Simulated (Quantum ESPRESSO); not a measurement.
# Bands by layer and vacuum level of bilayer H-MoS2, part 5 of 10

Aim: the bands that angle-resolved photoemission would see on bilayer H-MoS2, and the vacuum level.

What experiments report for this system:
- Band energy, shift of valence band maximum towards Fermi level from monolayer to bilayer: 0.15 eV (spatially resolved valence-band photoemission (XPEEM); APCVD-grown islands on graphite; 20 K; Difference between two island locations on HOPG, from angle-integrated spectra relative to Fermi level; measurement temperature not shown in the passage). “Inter-Layer Coupling Induced Valence Band Edge Shift in Mono- to Few-Layer MoS2”, 2017, pmc:5233980.
- Band energy, upper valence subband at Gamma (VB maximum), binding energy against Fermi level (approximate): 1.3 eV (ARPES; MBE-grown, nominal 1.4 ML, bilayer growth on graphene/Ir(111); 20 K; Mixed-thickness sample (1.4 ML total coverage); relative to the substrate-dependent Fermi level). “Narrow photoluminescence peak of epitaxial MoS2 on graphene/Ir(111)”, 2018, arxiv:1809.01886.
- Band energy, splitting of the two upper valence bands at Gamma (interlayer coupling of S pz): 720 meV (static ARPES, 80 eV photons; epitaxial bilayer on Ag(111); 70 K; Bilayer supported on metallic Ag(111), not freestanding). “Momentum-resolved linear dichroism in bilayer MoS2”, 2019, arxiv:1910.01848.

Quantum ESPRESSO 7.5; DFT, PBE, plane waves, ultrasoft GBRV pseudopotentials, scalar-relativistic.

So far, gap on the k-mesh (eV): step 2 (the crystal that the slab is cut from: self-consistent run) 0.888.

### 6. Self-consistent run

The self-consistent run comes first.

File scf.in:

```
&control
  calculation = 'scf'
  prefix = 'pes'
  outdir = './tmp'
  pseudo_dir = './pp'
  tprnfor = .true.
/
&system
  ibrav = 0
  nat = 6
  ntyp = 2
  ecutwfc = 40.0
  ecutrho = 200.0
  occupations = 'smearing'
  nbnd = 34
  smearing = 'fd'
  degauss = 0.00147
/
&electrons
  conv_thr = 3.6e-08
  mixing_beta = 0.3
  electron_maxstep = 120
  mixing_mode = 'local-TF'
/
ATOMIC_SPECIES
S 32.0600 s_pbe_v1.4.uspp.F.UPF
Mo 95.9500 mo_pbe_v1.uspp.F.UPF
CELL_PARAMETERS angstrom
 3.151543950 -0.000000000 0.000000000
 -1.575771970 2.729317120 0.000000000
 0.000000000 0.000000000 24.292296000
ATOMIC_POSITIONS crystal
S 0.333333330 0.666666670 0.691263250
Mo 0.666666670 0.333333330 0.626765480
S 0.333333330 0.666666670 0.562305040
S 0.666666670 0.333333330 0.437694960
Mo 0.333333330 0.666666670 0.373234520
S 0.666666670 0.333333330 0.308736750
K_POINTS automatic
12 12 1 0 0 0
```

Launch:

```console
$ OMP_NUM_THREADS=1 mpirun -n 4 pw.x -nk 4 -in scf.in > scf.out
```

What it wrote:

```text
[banner, memory and clock lines left out]
Program PWSCF v.7.5 starts

          URL

     Message from routine setup:
     using ibrav=0 with symmetry is DISCOURAGED, use correct ibrav instead

     G-vector sticks info

     bravais-lattice index     =            0
     lattice parameter (alat)  =       5.9556  a.u.
     unit-cell volume          =    1410.0760 (a.u.)^3
     number of atoms/cell      =            6
     number of atomic types    =            2
     number of electrons       =        52.00
     number of Kohn-Sham states=           34
     kinetic-energy cutoff     =      40.0000  Ry
     charge density cutoff     =     200.0000  Ry
     scf convergence threshold =      3.6E-08
     mixing beta               =       0.3000
     number of iterations used =            8  local-TF  mixing
     Exchange-correlation= SLA  PW   PBE  PBE
                           (   1   4   3   4   0   0   0)

     celldm(1)=   5.955555  celldm(2)=   0.000000  celldm(3)=   0.000000
     celldm(4)=   0.000000  celldm(5)=   0.000000  celldm(6)=   0.000000

     crystal axes: (cart. coord. in units of alat)
               a(1) = (   1.000000  -0.000000   0.000000 )
               a(2) = (  -0.500000   0.866025   0.000000 )
               a(3) = (   0.000000   0.000000   7.708062 )

     reciprocal axes: (cart. coord. in units 2 pi/alat)
               b(1) = (  1.000000  0.577350 -0.000000 )
               b(2) = (  0.000000  1.154701 -0.000000 )
               b(3) = ( -0.000000 -0.000000  0.129734 )

     PseudoPot. # 1 for S  read from file:
     ./pp/s_pbe_v1.4.uspp.F.UPF
     Pseudo is Ultrasoft + core correction, Zval =  6.0
     Generated by new atomic code, or converted to UPF format
     Using radial grid of  907 points,  6 beta functions with:
                l(1) =   0
                l(2) =   0
                l(3) =   1
                l(4) =   1
                l(5) =   2
                l(6) =   2
     Q(r) pseudized with  8 coefficients,  rinner =    1.300   1.300   1.300
                                                       1.300   1.300

     PseudoPot. # 2 for Mo read from file:
     ./pp/mo_pbe_v1.uspp.F.UPF
     Pseudo is Ultrasoft + core correction, Zval = 14.0
     Generated by new atomic code, or converted to UPF format
     Using radial grid of  889 points,  6 beta functions with:
                l(1) =   0
                l(2) =   0
                l(3) =   1
                l(4) =   1
                l(5) =   2
                l(6) =   2
     Q(r) pseudized with  6 coefficients,  rinner =    1.000   1.000   1.000
                                                       1.000   1.000

     atomic species   valence    mass     pseudopotential
     S                 6.00    32.06000     S ( 1.00)
     Mo               14.00    95.95000     Mo( 1.00)

     12 Sym. Ops., with inversion, found

   Cartesian axes

     site n.     atom                  positions (alat units)
         1        S      tau(   1) = (  -0.0000000   0.5773503   5.3283000  )
         2        Mo     tau(   2) = (   0.5000000   0.2886751   4.8311471  )
         3        S      tau(   3) = (  -0.0000000   0.5773503   4.3342821  )
         4        S      tau(   4) = (   0.5000000   0.2886751   3.3737799  )
         5        Mo     tau(   5) = (  -0.0000000   0.5773503   2.8769148  )
         6        S      tau(   6) = (   0.5000000   0.2886751   2.3797620  )

     number of k points=    19  Fermi-Dirac smearing, width (Ry)=  0.0015
                       cart. coord. in units 2pi/alat
        k(    1) = (   0.0000000   0.0000000   0.0000000), wk =   0.0138889
        k(    2) = (   0.0000000   0.0962250   0.0000000), wk =   0.0833333
        k(    3) = (   0.0000000   0.1924501   0.0000000), wk =   0.0833333
        k(    4) = (   0.0000000   0.2886751   0.0000000), wk =   0.0833333
        k(    5) = (   0.0000000   0.3849002   0.0000000), wk =   0.0833333
        k(    6) = (   0.0000000   0.4811252   0.0000000), wk =   0.0833333
        k(    7) = (   0.0000000  -0.5773503   0.0000000), wk =   0.0416667
        k(    8) = (   0.0833333   0.1443376   0.0000000), wk =   0.0833333
        k(    9) = (   0.0833333   0.2405626   0.0000000), wk =   0.1666667
        k(   10) = (   0.0833333   0.3367877   0.0000000), wk =   0.1666667
        k(   11) = (   0.0833333   0.4330127   0.0000000), wk =   0.1666667
        k(   12) = (   0.0833333   0.5292377   0.0000000), wk =   0.1666667
        k(   13) = (   0.1666667   0.2886751   0.0000000), wk =   0.0833333
        k(   14) = (   0.1666667   0.3849002   0.0000000), wk =   0.1666667
        k(   15) = (   0.1666667   0.4811252   0.0000000), wk =   0.1666667
        k(   16) = (   0.1666667   0.5773503   0.0000000), wk =   0.0833333
        k(   17) = (   0.2500000   0.4330127   0.0000000), wk =   0.0833333
        k(   18) = (   0.2500000   0.5292377   0.0000000), wk =   0.1666667
        k(   19) = (   0.3333333   0.5773503   0.0000000), wk =   0.0277778

     Dense  grid:    67533 G-vectors     FFT dimensions: (  27,  27, 216)

     Smooth grid:    47927 G-vectors     FFT dimensions: (  24,  24, 192)

     Initial potential from superposition of free atoms

     starting charge      51.9977, renormalised to      52.0000

     negative rho (up, down):  2.848E-03 0.000E+00
     Starting wfcs are   42 randomized atomic wfcs

     per-process dynamical memory:    69.1 Mb

     Self-consistent Calculation

     iteration #  1     ecut=    40.00 Ry     beta= 0.30
     Davidson diagonalization with overlap
     ethr =  1.00E-02,  avg # of iterations =  2.1

     Threshold (ethr) on eigenvalues was too large:
     Diagonalizing with lowered threshold

     Davidson diagonalization with overlap
     ethr =  3.38E-04,  avg # of iterations =  2.4

     negative rho (up, down):  1.708E-03 0.000E+00

     total energy              =    -375.50236738 Ry
     estimated scf accuracy    <       0.22685548 Ry

     iteration #  2     ecut=    40.00 Ry     beta= 0.30
     Davidson diagonalization with overlap
     ethr =  4.36E-04,  avg # of iterations =  1.0

     negative rho (up, down):  1.203E-04 0.000E+00

     total energy              =    -375.41966789 Ry
     estimated scf accuracy    <       0.17106529 Ry

     iteration #  3     ecut=    40.00 Ry     beta= 0.30
     Davidson diagonalization with overlap
     ethr =  3.29E-04,  avg # of iterations =  2.0

     negative rho (up, down):  1.672E-04 0.000E+00

     total energy              =    -375.45739918 Ry
     estimated scf accuracy    <       0.02919709 Ry

     iteration #  4     ecut=    40.00 Ry     beta= 0.30
[...]
ethr =  3.90E-06,  avg # of iterations =  2.1

     negative rho (up, down):  2.505E-03 0.000E+00

     total energy              =    -375.45880812 Ry
     estimated scf accuracy    <       0.00084365 Ry

     iteration #  9     ecut=    40.00 Ry     beta= 0.30
     Davidson diagonalization with overlap
     ethr =  1.62E-06,  avg # of iterations =  1.5

     negative rho (up, down):  2.462E-03 0.000E+00

     total energy              =    -375.45873188 Ry
     estimated scf accuracy    <       0.00055061 Ry

     iteration # 10     ecut=    40.00 Ry     beta= 0.30
     Davidson diagonalization with overlap
     ethr =  1.06E-06,  avg # of iterations =  2.1

     negative rho (up, down):  2.703E-03 0.000E+00

     total energy              =    -375.45890990 Ry
     estimated scf accuracy    <       0.00007554 Ry

     iteration # 11     ecut=    40.00 Ry     beta= 0.30
     Davidson diagonalization with overlap
     ethr =  1.45E-07,  avg # of iterations =  3.0

     negative rho (up, down):  2.540E-03 0.000E+00

     total energy              =    -375.45884068 Ry
     estimated scf accuracy    <       0.00020362 Ry

     iteration # 12     ecut=    40.00 Ry     beta= 0.30
     Davidson diagonalization with overlap
     ethr =  1.45E-07,  avg # of iterations =  2.9

     negative rho (up, down):  2.676E-03 0.000E+00

     total energy              =    -375.45887943 Ry
     estimated scf accuracy    <       0.00001043 Ry

     iteration # 13     ecut=    40.00 Ry     beta= 0.30
     Davidson diagonalization with overlap
     ethr =  2.01E-08,  avg # of iterations =  1.3

     negative rho (up, down):  2.843E-03 0.000E+00

     total energy              =    -375.45888100 Ry
     estimated scf accuracy    <       0.00000288 Ry

     iteration # 14     ecut=    40.00 Ry     beta= 0.30
     Davidson diagonalization with overlap
     ethr =  5.55E-09,  avg # of iterations =  2.1

     negative rho (up, down):  2.857E-03 0.000E+00

     total energy              =    -375.45887940 Ry
     estimated scf accuracy    <       0.00000345 Ry

     iteration # 15     ecut=    40.00 Ry     beta= 0.30
     Davidson diagonalization with overlap
     ethr =  5.55E-09,  avg # of iterations =  2.3

     negative rho (up, down):  2.876E-03 0.000E+00

     total energy              =    -375.45888036 Ry
     estimated scf accuracy    <       0.00000072 Ry

     iteration # 16     ecut=    40.00 Ry     beta= 0.30
     Davidson diagonalization with overlap
     ethr =  1.39E-09,  avg # of iterations =  1.5

     negative rho (up, down):  2.881E-03 0.000E+00

     total energy              =    -375.45888038 Ry
     estimated scf accuracy    <       0.00000012 Ry

     iteration # 17     ecut=    40.00 Ry     beta= 0.30
     Davidson diagonalization with overlap
     ethr =  2.30E-10,  avg # of iterations =  2.7

     negative rho (up, down):  2.886E-03 0.000E+00

     End of self-consistent calculation

          k = 0.0000 0.0000 0.0000 (  5919 PWs)   bands (ev):

   -58.4559 -58.4559 -32.6093 -32.6093 -32.3682 -32.3682 -32.3682 -32.3682
   -11.8713 -11.7297 -10.5915 -10.3714  -3.5962  -3.0699  -0.1846  -0.1846
    -0.1781  -0.1781   0.0111   0.9330   0.9330   0.9560   0.9560   1.0663
     2.1393   2.8282   5.2252   5.2252   5.2430   5.2430   5.4357   5.4357
     5.5184   5.5184

          k = 0.0000 0.0962 0.0000 (  5941 PWs)   bands (ev):

   -58.4531 -58.4531 -32.6038 -32.6037 -32.3965 -32.3965 -32.3746 -32.3746
   -11.7645 -11.6235 -10.5433 -10.3299  -3.4761  -2.9508  -0.4239  -0.4130
    -0.2674  -0.0750  -0.0656   0.3529   0.7625   0.7878   1.0888   1.4521
     2.1240   2.6938   5.1009   5.1145   5.1890   5.2431   5.2922   5.3913
     5.4177   5.4485

          k = 0.0000 0.1925 0.0000 (  5981 PWs)   bands (ev):

   -58.4453 -58.4453 -32.5886 -32.5885 -32.4730 -32.4730 -32.3921 -32.3921
   -11.4598 -11.3216 -10.4059 -10.2125  -3.1690  -2.6590  -0.9863  -0.9467
    -0.7899  -0.3527   0.2278   0.2475   0.3647   0.3926   1.1167   1.5102
     1.9825   2.2410   4.6411   4.8655   5.0151   5.0194   5.1322   5.2328
     5.8061   5.8742

          k = 0.0000 0.2887 0.0000 (  5998 PWs)   bands (ev):

   -58.4347 -58.4347 -32.5760 -32.5760 -32.5677 -32.5677 -32.4158 -32.4158
   -11.0058 -10.8755 -10.2021 -10.0411  -2.8986  -2.5017  -1.5658  -1.3925
    -1.3158  -1.0442  -0.0854  -0.0502   0.6548   0.6871   0.8707   1.2119
     1.6096   1.6775   4.4208   4.7560   4.8011   4.8633   5.2871   5.6394
     6.2050   6.3232

          k = 0.0000 0.3849 0.0000 (  6000 PWs)   bands (ev):

[...]
6.4812   6.6499

          k = 0.0000 0.4811 0.0000 (  6014 PWs)   bands (ev):

[...]
6.6227   6.8282

          k = 0.0000-0.5774 0.0000 (  6024 PWs)   bands (ev):

[...]
6.6637   6.8825

          k = 0.0833 0.1443 0.0000 (  5976 PWs)   bands (ev):

[...]
5.7433   5.7949

          k = 0.0833 0.2406 0.0000 (  5996 PWs)   bands (ev):

[...]
6.1835   6.3075

          k = 0.0833 0.3368 0.0000 (  6017 PWs)   bands (ev):

[...]
6.4991   6.7133

          k = 0.0833 0.4330 0.0000 (  6020 PWs)   bands (ev):

[...]
6.5798   6.8865

          k = 0.0833 0.5292 0.0000 (  6045 PWs)   bands (ev):

[...]
6.5356   6.7989

          k = 0.1667 0.2887 0.0000 (  6016 PWs)   bands (ev):

[...]
6.5623   6.7997

          k = 0.1667 0.3849 0.0000 (  6039 PWs)   bands (ev):

[...]
6.7348   7.0777

          k = 0.1667 0.4811 0.0000 (  6055 PWs)   bands (ev):

[...]
6.7371   7.1236

          k = 0.1667 0.5774 0.0000 (  6054 PWs)   bands (ev):

[...]
6.7207   7.0866

          k = 0.2500 0.4330 0.0000 (  6060 PWs)   bands (ev):

[...]
6.9285   7.2854

          k = 0.2500 0.5292 0.0000 (  6073 PWs)   bands (ev):

   -58.4095 -58.4095 -32.7072 -32.7071 -32.5819 -32.5819 -32.5182 -32.5182
    -9.6591  -9.6122  -9.5667  -9.5456  -2.9985  -2.9227  -2.7297  -2.6349
    -1.5810  -1.3976  -1.0011  -0.8536  -0.7114  -0.5203   0.2778   0.5040
     2.1590   2.2423   4.3844   4.4443   5.2716   5.7041   5.7284   5.8630
     7.1104   7.3669

          k = 0.3333 0.5774 0.0000 (  6132 PWs)   bands (ev):

   -58.4080 -58.4080 -32.6763 -32.6763 -32.6300 -32.6300 -32.5154 -32.5154
    -9.5522  -9.5522  -9.5125  -9.5125  -3.1487  -3.0645  -2.2996  -2.2996
    -1.8024  -1.6712  -1.2194  -1.2194  -0.5432  -0.5432   0.2307   0.2307
     2.3495   2.4344   4.1832   4.1832   5.1541   5.6743   5.9992   5.9992
     7.3857   7.3857

     the Fermi energy is     3.4456 ev

!    total energy              =    -375.45888039 Ry
     estimated scf accuracy    <       0.00000002 Ry
     smearing contrib. (-TS)   =      -0.00000000 Ry
     internal energy E=F+TS    =    -375.45888039 Ry

     The total energy is F=E-TS. E is the sum of the following terms:
     one-electron contribution =   -2535.22716689 Ry
     hartree contribution      =    1274.86168320 Ry
     xc contribution           =     -72.64646601 Ry
     ewald contribution        =     957.55306931 Ry

     convergence has been achieved in  17 iterations

     negative rho (up, down):  2.886E-03 0.000E+00

     Forces acting on atoms (cartesian axes, Ry/au):

     atom    1 type  1   force =     0.00000000    0.00000000    0.00459644
     atom    2 type  2   force =    -0.00000000    0.00000000    0.00218855
     atom    3 type  1   force =    -0.00000000   -0.00000000   -0.00056659
     atom    4 type  1   force =    -0.00000000   -0.00000000    0.00056659
     atom    5 type  2   force =     0.00000000   -0.00000000   -0.00218855
     atom    6 type  1   force =     0.00000000    0.00000000   -0.00459644

     Total force =     0.007244     Total SCF correction =     0.000360

     XML data file, charge density, pseudopotentials, collected wavefunctions

                                        0.00s GPU  (     282 calls)
```

Elapsed: 18 s, on 4 MPI ranks of AMD EPYC 9R45, shared host.

This step gave:

```yaml
free_energy: -5108.3783 eV
```

### 7. Planar potential and vacuum level

pp.x writes the bare plus Hartree potential and average.x takes its planar mean, whose flat part in the vacuum is the vacuum level.

File pp.in:

```
&inputpp
  prefix = 'pes'
  outdir = './tmp'
  filplot = 'v.dat'
  plot_num = 11
/
```

File average.in:

```
1
v.dat
1.0
400
3
3.779
```

Launch:

```console
$ OMP_NUM_THREADS=1 pp.x -in pp.in > pp.out
$ OMP_NUM_THREADS=1 average.x < average.in > average.out
```

What it wrote:

```text
[banner, memory and clock lines left out]
Program POST-PROC v.7.5 starts

          URL

     ./tmp/pes.save/

     IMPORTANT: XC functional enforced from input :
     Exchange-correlation= PBE
                           (   1   4   3   4   0   0   0)
     Any further DFT definition will be discarded
     Please, verify this is what you really want

     G-vector sticks info

     negative rho (up, down):  2.886E-03 0.000E+00

     Calling punch_plot, plot_num =  11
     Writing data to file  v.dat
     Message from routine chdens:
     namelist plot not found or invalid, exiting
```

Elapsed: 2.5 s, on 1 MPI rank.

Numbers from this step:

- ionisation potential, upper face: 5.496 eV
- upper vacuum level less the lowest empty level (Kohn–Sham affinity): 4.198 eV
- ionisation potential, lower face: 5.496 eV

The planar mean, electrostatic potential oscillates, so the rows of the table below give means over windows of 1 Å about each position, cut where the curve ends. Its maxima inside the range that stand out by 2 % of the span (Å: eV): 8.2: -6.15, 10.0: -6.19, 12.1: 4.62, 14.3: -6.19, 16.1: -6.15. Its minima: 7.5: -14.0, 9.0: -28.0, 10.6: -14.0, 13.7: -14.0, 15.2: -28.0, 16.8: -14.0.

From the valence-band maximum. Planar mean, electrostatic potential against z; means over each step:

z (Å), planar mean, electrostatic potential (eV) and a bar from the least value:
```
        0        5.5 ##############################
        1        5.5 ##############################
        2        5.5 ##############################
        3        5.5 ##############################
        4        5.5 ##############################
        5        5.5 ##############################
        6        4.8 #############################
        7       -5.1 ###################
        8       -9.7 ##############
        9      -22.5 
       10       -9.8 ##############
       11       -7.4 ################
       12        4.1 ############################
       13       -2.5 #####################
       14      -10.3 #############
       15      -20.9 ##
       16      -10.9 ############
       17       -9.5 ##############
       18        3.8 ############################
       19        5.4 ##############################
       20        5.5 ##############################
       21        5.5 ##############################
       22        5.5 ##############################
       23        5.5 ##############################
       24        5.5 ##############################
```

(Part 5 of 10 ends here.)

[Logs are printed without paths, hosts, clocks, repeated set-up lines and the standing remarks that a program may print on its own settings, such as how far it seeks lower states.]

[Hosts, paths, dates, database ids (printed as entryN), source tags and the programs' standing remarks are cut or masked in the printed files.]

[Maps of the electrostatic potential energy from the unnamed code leave out the sawtooth potential of an applied field or a dipole correction, so their vacuum need not be flat; work functions include it.]
